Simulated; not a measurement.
**V_Na (site 2) in Na3BrO (Pm-3m), charge +1**

Wanted: the geometry of V_Na (site 2) at charge +1 in Na3BrO (Pm-3m), and the states that it brings. We take a cell of 60 host atoms with 1 Na taken out.

Program: an electronic-structure code. Level of theory: plane-wave PAW DFT, PBEsol; relaxation and single points of a defect supercell at fixed charge in a uniform background. Results are calculated unless marked as measured.

### 1. The structure

The cell holds 59 atoms: 35 Na, 12 Br and 12 O. Its edges and angles: a = 10.156 Å, b = 12.847 Å, c = 9.084 Å, α = 90.0°, β = 90.0°, γ = 108.4°. It derives from Na3BrO (space group Pm-3m). Nearest the centre at fractional (0.667, 0.417, 0.500): O15 at 2.27 Å, O29 at 2.27 Å, Na18 at 3.21 Å, Na3 at 3.21 Å, Br54 at 3.21 Å, Br26 at 3.21 Å, Na35 at 3.21 Å, Na50 at 3.21 Å. The cell carries charge +1.

Coordinates:

```xyz
59
Lattice="9.0841 4.5420 0.0000 -9.0841 9.0841 0.0000 0.0000 0.0000 9.0841" Properties=species:S:1:pos:R:3 pbc="T T T"
Na    0.0000    2.2710    2.2710
Na    4.5420    2.2710    2.2710
Na    4.5420    6.8130    2.2710
Na   -2.2710    4.5420    2.2710
Na    2.2710    4.5420    2.2710
Na    6.8130    4.5420    2.2710
Na   -2.2710    2.2710    0.0000
Na    2.2710    2.2710    0.0000
Na    2.2710    6.8130    0.0000
Br    0.0000    0.0000    0.0000
Br    0.0000    4.5420    0.0000
Br    4.5420    4.5420    0.0000
O    -2.2710    2.2710    2.2710
O     2.2710    2.2710    2.2710
O     2.2710    6.8130    2.2710
Na    0.0000    2.2710    6.8130
Na    4.5420    2.2710    6.8130
Na    4.5420    6.8130    6.8130
Na   -2.2710    4.5420    6.8130
Na    2.2710    4.5420    6.8130
Na    6.8130    4.5420    6.8130
Na   -2.2710    2.2710    4.5420
Na    2.2710    2.2710    4.5420
Br    0.0000    0.0000    4.5420
Br    0.0000    4.5420    4.5420
Br    4.5420    4.5420    4.5420
O    -2.2710    2.2710    6.8130
O     2.2710    2.2710    6.8130
O     2.2710    6.8130    6.8130
Na   -4.5420    6.8130    2.2710
Na    0.0000    6.8130    2.2710
Na    0.0000   11.3551    2.2710
Na   -6.8130    9.0841    2.2710
Na   -2.2710    9.0841    2.2710
Na    2.2710    9.0841    2.2710
Na   -6.8130    6.8130    0.0000
Na   -2.2710    6.8130    0.0000
Na   -2.2710   11.3551    0.0000
Br   -4.5420    4.5420    0.0000
Br   -4.5420    9.0841    0.0000
Br    0.0000    9.0841    0.0000
O    -6.8130    6.8130    2.2710
O    -2.2710    6.8130    2.2710
O    -2.2710   11.3551    2.2710
Na   -4.5420    6.8130    6.8130
Na    0.0000    6.8130    6.8130
Na    0.0000   11.3551    6.8130
Na   -6.8130    9.0841    6.8130
Na   -2.2710    9.0841    6.8130
Na    2.2710    9.0841    6.8130
Na   -6.8130    6.8130    4.5420
Na   -2.2710    6.8130    4.5420
Na   -2.2710   11.3551    4.5420
Br   -4.5420    4.5420    4.5420
Br   -4.5420    9.0841    4.5420
Br    0.0000    9.0841    4.5420
O    -6.8130    6.8130    6.8130
O    -2.2710    6.8130    6.8130
O    -2.2710   11.3551    6.8130
```

Screening for the image-charge correction: ε∞ = 3.26, ε0 = 9.40, from a response run on this crystal (DFPT, PBEsol) at that run's own cell.

The cell's shortest repeat is 9.1 Å.

Spin is on, and the cell's moment is fixed at 2 μB.

### 2. Relaxing the atoms, PBEsol

Each atom starts 0.05 Å or so off its site in a random direction: a symmetric start keeps its symmetry, and would miss off-centre moves and Jahn–Teller distortions. Forces are taken at one point at (¼, ¼, ¼). The cell holds 1 electron fewer than the neutral one, with a uniform background that keeps it neutral on the whole. The moment is locked at 2 μB to get this spin state; other moments, where tried, are runs of their own.

The input, qp1_M2.relax/input.yaml:

```yaml
crystal:
  lattice:
    - [9.08406599, 4.54203299, 0.0]
    - [-4.54203299, 4.54203299, 0.0]
    - [0.0, 0.0, 4.54203299]
  atoms:
    - { symbol: Na, position: [0.16666667, 0.33333333, 0.5] }
    - { symbol: Na, position: [0.5, 0.0, 0.5] }
    - { symbol: Na, position: [0.83333333, 0.66666667, 0.5] }
    - { symbol: Na, position: [0.16666667, 0.83333333, 0.5] }
    - { symbol: Na, position: [0.5, 0.5, 0.5] }
    - { symbol: Na, position: [0.83333333, 0.16666667, 0.5] }
    - { symbol: Na, position: [0.0, 0.5, 0.0] }
    - { symbol: Na, position: [0.33333333, 0.16666667, 0.0] }
    - { symbol: Na, position: [0.66666667, 0.83333333, 0.0] }
    - { symbol: Br, position: [0.0, 0.0, 0.0] }
    - { symbol: Br, position: [0.33333333, 0.66666667, 0.0] }
    - { symbol: Br, position: [0.66666667, 0.33333333, 0.0] }
    - { symbol: O, position: [0.0, 0.5, 0.5] }
    - { symbol: O, position: [0.33333333, 0.16666667, 0.5] }
    - { symbol: O, position: [0.66666667, 0.83333333, 0.5] }
  supercell: [1, 2, 2]
  defects: [{ vacancy: 23 }]
total_charge: 1
basis:
  ecutwfc: 420
  xc_grid: 2
hamiltonian:
  xc: pbesol
kpoints:
  mp_grid: { grid: [1, 1, 1], shift: [0.25, 0.25, 0.25] }
magnetization:
  spin_polarized: true
  initial_magnetization: 2
  spin_locking: { lock_magnetization: hard }
scf:
  occupations: { method: fixed }
  max_iter: 60
output:
  forces: true
  charged_corrections: { epsilon: 3.26, static_epsilon: 9.4 }
relax:
  f_tol: 0.02
  max_steps: 80
  random_displacement: { amplitude: 0.05, seed: 6022 }
checkpoint:
  write: "../qp1_M2.relax.run"
  compress: false
  write_wavefunctions: true
  write_every: 100000
```

On the command line:

```console
> dft run input.yaml --threads 4 --pin off --max-ram 7536MiB --backend cpu --events-out ev --progress --plain --runs-dir out
```

Numbers of over 12 decimals in the logs are rounded to 6 here.

What it wrote:

```text
[... repeated set-up lines and file paths are left out, and long positions are rounded to six places ...]
Engine: dft, x86_64-unknown-linux-gnu
Pseudopotentials: kind: paw
Pseudopotential: Na, paw, valence charge 9, recommended cutoff 420 eV (normal), Na.paw
Pseudopotential: Br, paw, valence charge 7, recommended cutoff 420 eV (normal), Br.paw
Pseudopotential: O, paw, valence charge 6, recommended cutoff 420 eV (normal), O.paw
Functional definition: PBEsol
  exchange = pbesol_x
  correlation = pbesol_c
Crystal: 59 atoms, lattice volume = 1124.429 Å³
Basis set: ecut = 420 eV, 22007 PW (Γ), exchange–correlation on 144×180×128 points (8 copies of the dense FFT grid, shifted against one another)
Bands: 295, of which v1, the nominal top of the filled ones, is band 235 counted from 1 (234 counted from 0)
Symmetry: 1 space group operations
k-points: 1
Non-local potential: Na, projectors of the file, l = 0: 3, l = 1: 2, l = 2: 1
Non-local potential: Br, projectors of the file, l = 0: 2, l = 1: 2, l = 2: 2
Non-local potential: O, projectors of the file, l = 0: 2, l = 1: 2, l = 2: 1
PAW form: soft (Blöchl's): semilocal exchange-correlation on the pseudo side does not see the compensation charge
PAW frozen core: Na, regenerated for the run's functional, and the local potential with it (the file was generated under x = pbe(κ = 0.804, μ = 0.219515), c = pbe(β = 0.066725))
PAW frozen core: Br, regenerated for the run's functional, and the local potential with it (the file was generated under x = pbe(κ = 0.804, μ = 0.219515), c = pbe(β = 0.066725))
PAW frozen core: O, regenerated for the run's functional, and the local potential with it (the file was generated under x = pbe(κ = 0.804, μ = 0.219515), c = pbe(β = 0.066725))
PAW one-centre angular grid: Na, 110 points (default); XC on 64 Gauss nodes
PAW one-centre angular grid: Br, 110 points (default); XC on 64 Gauss nodes
PAW one-centre angular grid: O, 110 points (default); XC on 64 Gauss nodes
Initial density: superposition of atomic densities (chi_scale 0.1, normalization cell, long waves kept (reshape's long-wave potential 0.25 eV rms))
Starting moments: Σ|m| = 2 μB on 59 of 59 sites
Initial wavefunctions: pseudopotential atomic-orbital guess
Functional: x = pbesol(κ = 0.804, μ = 0.123457), c = pbesol(β = 0.046)
SCF iter   1: F=—  HF=-91308.750064 eV  |F-HF|=—  |Δ(HF+E_count)|=         —  Δρ=4.69e-2 (↑3.53e-2 ↓4.69e-2)  dr2=8.48e1  dr2_m=1.43e0  M=2.000 μB ∫|m|=2.106 μB  β_m=0.30  ethr=3.10e-3  ⟨swp⟩=5.0  Hψ=1994  notcnv=0  defer=112
preconditioner: auto → Resta (q_TF=auto, 2.359 Å⁻¹)  ε∞=3.5  [insulator: Δε(μ)=0.140 eV  Ē_g=8.960 eV  n_scr=252 (ndim 8)  ℏωp=14.3 eV  f_vac=0.004  ε∞_Penn≈3.5]
spin=Collinear: Resta preconditioning applied to the charge; magnetization (m = ρ↑ − ρ↓) channel mixes plain (no charge-response kernel on spin).
SCF iter   2: F=—  HF=-91288.951045 eV  |F-HF|=—  |Δ(HF+E_count)|=    1.98e1  Δρ=2.64e-2 (↑2.13e-2 ↓2.64e-2)  dr2=3.63e1  dr2_m=1.59e-1  M=2.000 μB ∫|m|=2.079 μB  β_m=0.43  ethr=3.10e-3  ⟨swp⟩=2.0  Hψ=1034  notcnv=0  defer=115
SCF iter   3: F=—  HF=-91280.954863 eV  |F-HF|=—  |Δ(HF+E_count)|=    8.00e0  Δρ=2.71e-2 (↑1.12e-2 ↓2.71e-2)  dr2=2.27e1  dr2_m=1.11e0  M=2.000 μB ∫|m|=2.184 μB  β_m=0.43  ethr=3.10e-3  ⟨swp⟩=4.0  Hψ=1123  notcnv=0  defer=114
SCF iter   4: F=—  HF=-91276.207263 eV  |F-HF|=—  |Δ(HF+E_count)|=    4.75e0  Δρ=1.09e-2 (↑5.23e-3 ↓1.09e-2)  dr2=3.33e0  dr2_m=2.28e-1  M=2.000 μB ∫|m|=2.169 μB  β_m=0.61  ethr=3.10e-3  ⟨swp⟩=2.0  Hψ=826  notcnv=0  defer=115
SCF iter   5: F=—  HF=-91276.436766 eV  |F-HF|=—  |Δ(HF+E_count)|=   2.30e-1  Δρ=2.21e-2 (↑5.07e-3 ↓2.21e-2)  dr2=1.25e1  dr2_m=1.02e0  M=2.000 μB ∫|m|=2.273 μB  β_m=0.53  ethr=7.09e-4  ⟨swp⟩=2.0  Hψ=824  notcnv=0  defer=116  recentre
SCF iter   6: F=—  HF=-91276.867905 eV  |F-HF|=—  |Δ(HF+E_count)|=   4.31e-1  Δρ=2.80e-2 (↑4.90e-3 ↓2.80e-2)  dr2=2.02e1  dr2_m=1.58e0  M=2.000 μB ∫|m|=2.346 μB  β_m=0.37  ethr=7.09e-4  ⟨swp⟩=3.0  Hψ=677  notcnv=0  defer=116
SCF iter   7: F=—  HF=-91276.020241 eV  |F-HF|=—  |Δ(HF+E_count)|=   8.48e-1  Δρ=2.03e-2 (↑1.85e-3 ↓2.03e-2)  dr2=9.60e0  dr2_m=9.78e-1  M=2.000 μB ∫|m|=2.400 μB  β_m=0.42  ethr=7.09e-4  ⟨swp⟩=2.0  Hψ=824  notcnv=0  defer=116
SCF iter   8: F=—  HF=-91275.701974 eV  |F-HF|=—  |Δ(HF+E_count)|=   3.18e-1  Δρ=1.28e-2 (↑2.33e-3 ↓1.28e-2)  dr2=3.80e0  dr2_m=3.86e-1  M=2.000 μB ∫|m|=2.261 μB  β_m=0.36  ethr=7.09e-4  ⟨swp⟩=2.0  Hψ=554  notcnv=0  defer=116
SCF iter   9: F=—  HF=-91275.662533 eV  |F-HF|=—  |Δ(HF+E_count)|=   3.94e-2  Δρ=1.36e-2 (↑1.95e-3 ↓1.36e-2)  dr2=3.55e0  dr2_m=4.40e-1  M=2.000 μB ∫|m|=2.264 μB  β_m=0.30  ethr=7.09e-4  ⟨swp⟩=1.5  Hψ=632  notcnv=0  defer=113
SCF iter  10: F=—  HF=-91275.611731 eV  |F-HF|=—  |Δ(HF+E_count)|=   5.08e-2  Δρ=4.86e-3 (↑1.08e-3 ↓4.86e-3)  dr2=4.84e-1  dr2_m=6.05e-2  M=2.000 μB ∫|m|=2.205 μB  β_m=0.37  ethr=7.09e-4  ⟨swp⟩=1.0  Hψ=480  notcnv=0  defer=110
SCF iter  11: F=—  HF=-91275.683777 eV  |F-HF|=—  |Δ(HF+E_count)|=   7.20e-2  Δρ=1.23e-2 (↑1.11e-3 ↓1.23e-2)  dr2=3.29e0  dr2_m=3.60e-1  M=2.000 μB ∫|m|=2.282 μB  β_m=0.23  ethr=1.03e-4  ⟨swp⟩=2.0  Hψ=623  notcnv=0  defer=116  recentre
SCF iter  12: F=—  HF=-91275.625537 eV  |F-HF|=—  |Δ(HF+E_count)|=   5.82e-2  Δρ=6.64e-3 (↑9.07e-4 ↓6.64e-3)  dr2=8.21e-1  dr2_m=1.01e-1  M=2.000 μB ∫|m|=2.239 μB  β_m=0.19  ethr=1.03e-4  ⟨swp⟩=2.0  Hψ=603  notcnv=0  defer=116
SCF iter  13: F=—  HF=-91275.614702 eV  |F-HF|=—  |Δ(HF+E_count)|=   1.08e-2  Δρ=4.22e-3 (↑6.66e-4 ↓4.22e-3)  dr2=1.96e-1  dr2_m=4.35e-2  M=2.000 μB ∫|m|=2.217 μB  β_m=0.17  ethr=1.03e-4  ⟨swp⟩=1.5  Hψ=561  notcnv=0  defer=114
SCF iter  14: F=—  HF=-91275.616261 eV  |F-HF|=—  |Δ(HF+E_count)|=   1.56e-3  Δρ=3.98e-3 (↑4.68e-4 ↓3.98e-3)  dr2=2.05e-1  dr2_m=3.95e-2  M=2.000 μB ∫|m|=2.226 μB  β_m=0.18  ethr=4.18e-5  ⟨swp⟩=2.0  Hψ=494  notcnv=0  defer=114
SCF iter  15: F=—  HF=-91275.619153 eV  |F-HF|=—  |Δ(HF+E_count)|=   2.89e-3  Δρ=4.09e-3 (↑3.90e-4 ↓4.09e-3)  dr2=2.56e-1  dr2_m=4.11e-2  M=2.000 μB ∫|m|=2.225 μB  β_m=0.15  ethr=4.18e-5  ⟨swp⟩=1.5  Hψ=557  notcnv=0  defer=114
SCF iter  16: F=—  HF=-91275.614110 eV  |F-HF|=—  |Δ(HF+E_count)|=   5.04e-3  Δρ=2.48e-3 (↑3.21e-4 ↓2.48e-3)  dr2=5.75e-2  dr2_m=1.66e-2  M=2.000 μB ∫|m|=2.220 μB  β_m=0.15  ethr=4.18e-5  ⟨swp⟩=1.5  Hψ=481  notcnv=0  defer=111
SCF iter  17: F=—  HF=-91275.614859 eV  |F-HF|=—  |Δ(HF+E_count)|=   7.49e-4  Δρ=2.02e-3 (↑3.23e-4 ↓2.02e-3)  dr2=4.40e-2  dr2_m=1.12e-2  M=2.000 μB ∫|m|=2.219 μB  β_m=0.14  ethr=1.22e-5  ⟨swp⟩=2.0  Hψ=580  notcnv=0  defer=114
[...]
SCF iter  26: F=—  HF=-91276.166615 eV  |F-HF|=—  |Δ(HF+E_count)|=   7.59e-8  Δρ=1.44e-5 (↑2.16e-6 ↓1.44e-5)  dr2=3.05e-6  dr2_m=5.60e-7  M=2.000 μB ∫|m|=2.209 μB  β_m=0.22  ethr=2.15e-10  ⟨swp⟩=2.0  Hψ=538  notcnv=0  defer=112  recentre
SCF iter  27: F=—  HF=-91276.166615 eV  |F-HF|=—  |Δ(HF+E_count)|=   1.73e-8  Δρ=8.37e-6 (↑1.77e-6 ↓8.37e-6)  dr2=1.00e-6  dr2_m=1.85e-7  M=2.000 μB ∫|m|=2.209 μB  β_m=0.23  ethr=2.15e-10  ⟨swp⟩=2.0  Hψ=517  notcnv=0  defer=112
SCF iter  28: F=—  HF=-91276.166615 eV  |F-HF|=—  |Δ(HF+E_count)|=   1.35e-8  Δρ=7.59e-6 (↑1.63e-6 ↓7.59e-6)  dr2=1.17e-6  dr2_m=1.27e-7  M=2.000 μB ∫|m|=2.209 μB  β_m=0.19  ethr=2.13e-10  ⟨swp⟩=1.5  Hψ=513  notcnv=0  defer=112
SCF iter  29: F=—  HF=-91276.166615 eV  |F-HF|=—  |Δ(HF+E_count)|=   2.37e-8  Δρ=7.49e-6 (↑1.15e-6 ↓7.49e-6)  dr2=7.31e-7  dr2_m=1.47e-7  M=2.000 μB ∫|m|=2.209 μB  β_m=0.16  ethr=2.13e-10  ⟨swp⟩=1.0  Hψ=478  notcnv=0  defer=112
SCF iter  30: F=—  HF=-91276.166615 eV  |F-HF|=—  |Δ(HF+E_count)|=   4.15e-9  Δρ=4.69e-6 (↑8.72e-7 ↓4.69e-6)  dr2=3.94e-7  dr2_m=5.50e-8  M=2.000 μB ∫|m|=2.209 μB  β_m=0.12  ethr=1.55e-10  ⟨swp⟩=1.0  Hψ=478  notcnv=0  defer=112
SCF iter  31: F=—  HF=-91276.166615 eV  |F-HF|=—  |Δ(HF+E_count)|=   8.77e-9  Δρ=4.13e-6 (↑7.10e-7 ↓4.13e-6)  dr2=1.97e-7  dr2_m=4.67e-8  M=2.000 μB ∫|m|=2.209 μB  β_m=0.11  ethr=8.38e-11  ⟨swp⟩=1.0  Hψ=478  notcnv=0  defer=112
iter 32 did not close the SCF: its close was put off for a magnetic moment that had not settled (scf_convergence_deferred on its scf_iter line)
SCF iter  32: F=-91276.166615 eV  HF=-91276.166615 eV  |F-HF|=1.21e-8  |Δ(HF+E_count)|=   2.37e-9  Δρ=1.67e-6 (↑7.42e-7 ↓1.67e-6)  dr2=2.41e-8  dr2_m=8.67e-9  M=2.000 μB ∫|m|=2.209 μB  β_m=0.22  ethr=2.13e-11  ⟨swp⟩=1.0  Hψ=1168  notcnv=0
iter 33 did not close the SCF: its close was put off for a magnetic moment that had not settled (scf_convergence_deferred on its scf_iter line)
SCF iter  33: F=-91276.166615 eV  HF=-91276.166615 eV  |F-HF|=3.82e-8  |Δ(HF+E_count)|=  1.46e-11  Δρ=2.15e-6 (↑4.61e-7 ↓2.15e-6)  dr2=5.33e-8  dr2_m=1.26e-8  M=2.000 μB ∫|m|=2.209 μB  β_m=0.27  ethr=5.14e-12  ⟨swp⟩=1.0  Hψ=1124  notcnv=0
SCF iter  34: F=—  HF=-91276.166615 eV  |F-HF|=—  |Δ(HF+E_count)|=   2.72e-9  Δρ=2.47e-6 (↑3.45e-7 ↓2.47e-6)  dr2=1.03e-7  dr2_m=1.49e-8  M=2.000 μB ∫|m|=2.209 μB  β_m=0.19  ethr=5.14e-12  ⟨swp⟩=2.0  Hψ=607  notcnv=0  defer=112
SCF iter  35: F=-91276.166615 eV  HF=-91276.166615 eV  |F-HF|=1.75e-9  |Δ(HF+E_count)|=   2.71e-9  Δρ=4.56e-7 (↑2.09e-7 ↓4.56e-7)  dr2=2.68e-9  dr2_m=6.82e-10  M=2.000 μB ∫|m|=2.209 μB  ethr=5.14e-12  ⟨swp⟩=1.0  Hψ=1196  notcnv=0
SCF 4 converged in 35 iterations: F = -91276.166615 eV  dr2 = 2.68e-9
relax step   4: F+E_penalty+E_count = -91276.16661522 eV  Δ(F+E_penalty+E_count) = -9.057e-3 eV  max|allowed force component| = 1.184e-2 eV/Å  Δτ_max = 0.0505 Å  (35 SCF iters, accepted)
NSCF: frozen V_eff on 1 k-points
the band table was solved once a step of the walk had ended and its energy, with any forces and stress, was formed, with the checks that follow a solve (2479 applications of the Hamiltonian). They found nothing against the state; [...]
SCF converged after 35 iterations
Stability checked in part: among states of this total moment the steps that led to this state did not find it unstable. No probe was made; neither looks for a lower state of another moment (fixed_total_moment; see scf.lower_state_search)
Magnetization: 2.0000 μB (236.0000 up, 234.0000 down)
Absolute magnetization: 2.2120 μB (∫|ρ↑−ρ↓|, with the PAW one-centre terms)
Spin contamination: 0.0080 ħ² per cell (⟨S²⟩ above its minimum at these occupations)
Per-site moments (μB) at R_I (Å): [(0.00120154, 0.939140), (0.00143741, 0.937621), (-2.849730276867508e-5, 0.933088), [... 56 left out ...]
Free energy (F): -91276.166615 eV
Harris-Foulkes:  -91276.166615 eV  (|F-HF|=1.75e-9)
Internal energy: -91276.166615 eV  (E = F + TS)
E sigma→0 (E₀):  -91276.166615 eV
Fermi energy:    3.177219 (↑ 3.081942, ↓ 3.177219) eV
--- Per-component energies (eV) ---
  E_band       = -7481.303895
  E_kinetic    = 7929.107338
  E_local      = -53129.534801  (includes V_loc(G=0)·N_el)
  E_nonlocal   = 5487.915489
  E_hartree    = 19136.859975
  E_xc         = -5370.327949
  E_vxc        = -4124.142186  (∫ρ·V_xc dr)
  E_paw        = -37123.475891  (= ΣΔE_a)
  E_vpaw       = -1918.398389  (= ΣTr[D̂ρ^β])
  E_aug_tail   = 0.028061  (compensation charges beyond the density's cutoff)
  E_ewald      = -28210.183818
  E_core_change = 3.444981  (= ΣΔE_core)
  E_smearing   = -0.000000  (= −TS)
  E_closure    = -0.000000  (closes the sum)
  E_deformation_potential = 11.204667  (in the stress; not in F)
  Σ components = -91276.166615   (vs F -91276.166615, Δ=0.00e0)
--- Forces (eV/Å), atoms counted from 1 ---
  atom   1  Na    -0.00125227    -0.00038263    -0.00558124
  atom   2  Na     0.00282340     0.00193764    -0.00075819
  atom   3  Na     0.00053925     0.00045268    -0.00088952
  [... 1 atom left out ...]
  atom   5  Na     0.00165319     0.00271209    -0.00548006
  [... 9 atoms left out ...]
  atom  15  O     -0.00135891    -0.00191586    -0.00038101
  [... 2 atoms left out ...]
  atom  18  Na     0.00101058     0.00004492     0.00293456
  [... 1 atom left out ...]
  atom  20  Na     0.00296286     0.00385551     0.00516809
  [... 8 atoms left out ...]
  atom  29  O      0.00016203    -0.00094739     0.00242045
  [... 5 atoms left out ...]
  atom  35  Na    -0.00102949    -0.00370884    -0.00551923
  [... 14 atoms left out ...]
  atom  50  Na    -0.00129867    -0.00274444     0.00518330
  [... 3 atoms left out ...]
  atom  54  Br     0.01017558     0.00672535     0.00024923
  [... 1 atom left out ...]
  atom  56  Br    -0.00573464     0.00989090     0.00147652
  [... 3 atoms left out ...]
  max |Σ_I F_I| component: 7.01e-6 eV/Å
--- Charged-cell corrections in eV (Makov–Payne, q = +1.000 e, ε = 9.400) ---
  F (periodic)     = -91276.166615  (uncorrected; the corrections below are reported, never added to it)
  E_corr1          = +0.204511  (monopole, q²α_M/2εL)
  F Makov-Payne    = -91275.962104  (F + E_corr1; no measured alignment; for a localised charge, not one spread in a band: unchecked)
  no potential alignment in this run, which stands beside a crystal: run the host's input off dft write-host-input, and read the two finished runs by dft place-levels (neither reads a slab, a wire or a sheet, whose cell leaves a vacuum)
--- Band table (eV) ---
  k-point 0 ↑: bands = ["-46.6089", "-46.6079", "-46.6059", "-46.6059", [... 287 left out ...] "11.0830", "11.1648", "11.2016", "11.2145"]
  k-point 0 ↓: bands = ["-46.6068", "-46.6057", "-46.6039", "-46.6038", [... 287 left out ...] "11.0891", "11.1774", "11.2113", "11.2251"]
--- Relaxed structure (4 steps of the walk, 4 accepted, 0 SCFs on fresh bases) ---
  F+E_penalty+E_count = -91276.16661522 eV   max|allowed force component| = 1.184e-2 eV/Å
  atoms:
    - { symbol: Na, position: [0.167217, 0.168209, 0.243919] }
    - { symbol: Na, position: [0.500889, 0.001110, 0.249594] }
    - { symbol: Na, position: [0.831816, 0.334738, 0.269657] }
    [... 1 atom left out ...]
    - { symbol: Na, position: [0.502473, 0.252427, 0.271193] }
    [... 9 atoms left out ...]
    - { symbol: O, position: [0.667137, 0.417051, 0.238013] }
    [... 2 atoms left out ...]
    - { symbol: Na, position: [0.831401, 0.334383, 0.730691] }
    [... 1 atom left out ...]
    - { symbol: Na, position: [0.502308, 0.252532, 0.727519] }
    [... 8 atoms left out ...]
    - { symbol: O, position: [0.667131, 0.417024, 0.761905] }
    [... 5 atoms left out ...]
    - { symbol: Na, position: [0.831754, 0.581581, 0.272627] }
    [... 14 atoms left out ...]
    - { symbol: Na, position: [0.831798, 0.581591, 0.728704] }
    [... 3 atoms left out ...]
    - { symbol: Br, position: [0.007127, 0.502644, 0.500466] }
    [... 1 atom left out ...]
    - { symbol: Br, position: [0.667329, 0.672837, 0.500477] }
    [... 3 atoms left out ...]
```

Run time: 3.9 min. Hardware: 4 threads of Intel Xeon 6975P-C (Granite Rapids), shared host; peak memory 3.6 GiB.

Step by step:

```tsv
step	energy less that of the first step (eV)	largest force component (eV/Å)
1	0.0000	0.8514
2	-0.3910	0.2452
3	-0.5415	0.0373
4	-0.5506	0.0118
```

The atoms that moved most (Å, from the sites as typed, ahead of the random displacement, the mean shift of all atoms taken out):

```tsv
atom	dx	dy	dz	length
Na35	0.001	-0.028	0.205	0.207
Na20	-0.003	0.028	-0.204	0.206
Na50	0.001	-0.028	-0.194	0.196
Na5	-0.001	0.028	0.192	0.195
Na46	0.028	0.000	-0.181	0.183
Na3	-0.027	0.001	0.179	0.181
Na31	0.028	0.003	0.176	0.179
Na18	-0.028	-0.004	-0.175	0.178
```

The largest force component ends at 0.0118 eV/Å, within the tolerance of 0.02 eV/Å. The energy fell by 0.55 eV, counted from the randomly displaced start.

Neighbours of the ideal centre at the end:

```tsv
atom	distance (Å)
O29	2.379
O15	2.380
Na20	3.046
Na35	3.053
Na5	3.054
Na50	3.061
Na46	3.065
Na31	3.068
Na3	3.069
Na18	3.070
```

[end of part 1 of 2]

[Logs are printed without paths, hosts, clocks, repeated set-up lines and the standing remarks that a program may print on its own settings, such as how far it seeks lower states.]

[Hosts, paths, dates, database ids (printed as entryN), source tags and the programs' standing remarks are cut or masked in the printed files.]

[A defect's name tells the site on which it was built; relaxed atoms can leave that site.]

[For some hosts the program warned that the k-mesh of the response run may be too coarse for force constants and the static dielectric constant; such warnings are not shown here.]
